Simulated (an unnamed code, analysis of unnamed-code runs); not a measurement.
# SrClF (P4/nmm), Cu_i hop between interstitial places: barriers by charge state

Aim: compare the barrier of one jump in SrClF (P4/nmm) across charge states. The case: Cu_i hop between interstitial places, in a cell of 48 host atoms with 1 Cu put in.

Method: migration barriers of one hop by charge state from climbing-image bands, LDA; no image-charge correction, which largely cancels along a path, in analysis of the unnamed code runs 0.2.0.

### Step 1. Starting point

The cell holds 49 atoms: 16 Sr, 16 Cl, 16 F and 1 Cu. Its edges and angles: a = 8.036 Å, b = 8.036 Å, c = 13.596 Å, α = 90.0°, β = 90.0°, γ = 90.0°. It derives from SrClF (space group P4/nmm). Nearest the centre at fractional (0.125, 0.125, 0.250): Cu49 at 1.42 Å, Cl4 at 1.72 Å, Cl3 at 1.72 Å, Sr2 at 2.47 Å, Sr1 at 2.47 Å, Cl16 at 3.32 Å, Cl28 at 3.32 Å, Cl27 at 3.32 Å.

Structure file:

```xyz
49
Lattice="8.0363 0.0000 0.0000 0.0000 8.0363 0.0000 0.0000 0.0000 13.5964" Properties=species:S:1:pos:R:3 pbc="T T T"
Sr    0.0000    2.0091    5.4254
Sr    2.0091    0.0000    1.3728
Cl    2.0091    0.0000    4.3773
Cl    0.0000    2.0091    2.4209
F     2.0091    2.0091    0.0000
F     0.0000    0.0000    0.0000
Sr    0.0000    2.0091   12.2236
Sr    2.0091    0.0000    8.1711
Cl    2.0091    0.0000   11.1756
Cl    0.0000    2.0091    9.2191
F     2.0091    2.0091    6.7982
F     0.0000    0.0000    6.7982
Sr    0.0000    6.0272    5.4254
Sr    2.0091    4.0181    1.3728
Cl    2.0091    4.0181    4.3773
Cl    0.0000    6.0272    2.4209
F     2.0091    6.0272    0.0000
F     0.0000    4.0181    0.0000
Sr    0.0000    6.0272   12.2236
Sr    2.0091    4.0181    8.1711
Cl    2.0091    4.0181   11.1756
Cl    0.0000    6.0272    9.2191
F     2.0091    6.0272    6.7982
F     0.0000    4.0181    6.7982
Sr    4.0181    2.0091    5.4254
Sr    6.0272    0.0000    1.3728
Cl    6.0272    0.0000    4.3773
Cl    4.0181    2.0091    2.4209
F     6.0272    2.0091    0.0000
F     4.0181    0.0000    0.0000
Sr    4.0181    2.0091   12.2236
Sr    6.0272    0.0000    8.1711
Cl    6.0272    0.0000   11.1756
Cl    4.0181    2.0091    9.2191
F     6.0272    2.0091    6.7982
F     4.0181    0.0000    6.7982
Sr    4.0181    6.0272    5.4254
Sr    6.0272    4.0181    1.3728
Cl    6.0272    4.0181    4.3773
Cl    4.0181    6.0272    2.4209
F     6.0272    6.0272    0.0000
F     4.0181    4.0181    0.0000
Sr    4.0181    6.0272   12.2236
Sr    6.0272    4.0181    8.1711
Cl    6.0272    4.0181   11.1756
Cl    4.0181    6.0272    9.2191
F     6.0272    6.0272    6.7982
F     4.0181    4.0181    6.7982
Cu    2.0091    2.0091    3.3991
```

The cell's shortest repeat is 8.0 Å.

### Step 2. The bands

Climbing-image bands with the unnamed code at the zone centre alone, on 4 threads of Intel Xeon 6975P-C (Granite Rapids), shared host:

```
charge  moment (μB)  images  iterations              energies along the band (eV)     time
    +1            0       5          34  0.00, 0.16, 0.62, 0.85, 0.62, 0.17, 0.00  8.3 min
     0            1       5          21  0.00, 0.15, 0.55, 1.12, 0.55, 0.15, 0.00   11 min
```

### Step 3. Barriers and rates

Arrhenius rates with an assumed prefactor of 1e13 per second. Table of hop rate by temperature:

| temperature (K) | charge +1 (1/s) | charge +0, moment 1 (1/s) |
| --- | --- | --- |
| 200 | 3.1e-9 | 5.6e-16 |
| 300 | 0.0463 | 1.5e-6 |
| 400 | 177 | 0.0749 |
| 600 | 6.8e5 | 3830 |
| 800 | 4.2e7 | 8.7e5 |
| 1000 | 5.0e8 | 2.2e7 |

### Step 4. Results

```
barrier at charge plus 1  : 0.85 eV
barrier at charge 0, 1 μB : 1.12 eV
```

The barrier is lowest at charge +1 (0.85 eV) and highest at 0 (1.12 eV). No image-charge correction is applied. The order of the top as a saddle was not checked for all atoms, so a bent path could be lower. What this leaves open: sampling at the zone centre alone can move energies of charged and open-shell states by tenths of an eV or more in cells of this size; periodic copies of the defect are only 8.0 Å apart.

[Logs are printed without paths, hosts, clocks, repeated set-up lines and the standing remarks that a program may print on its own settings, such as how far it seeks lower states.]

[Hosts, paths, dates, database ids (printed as entryN), source tags and the programs' standing remarks are cut or masked in the printed files.]
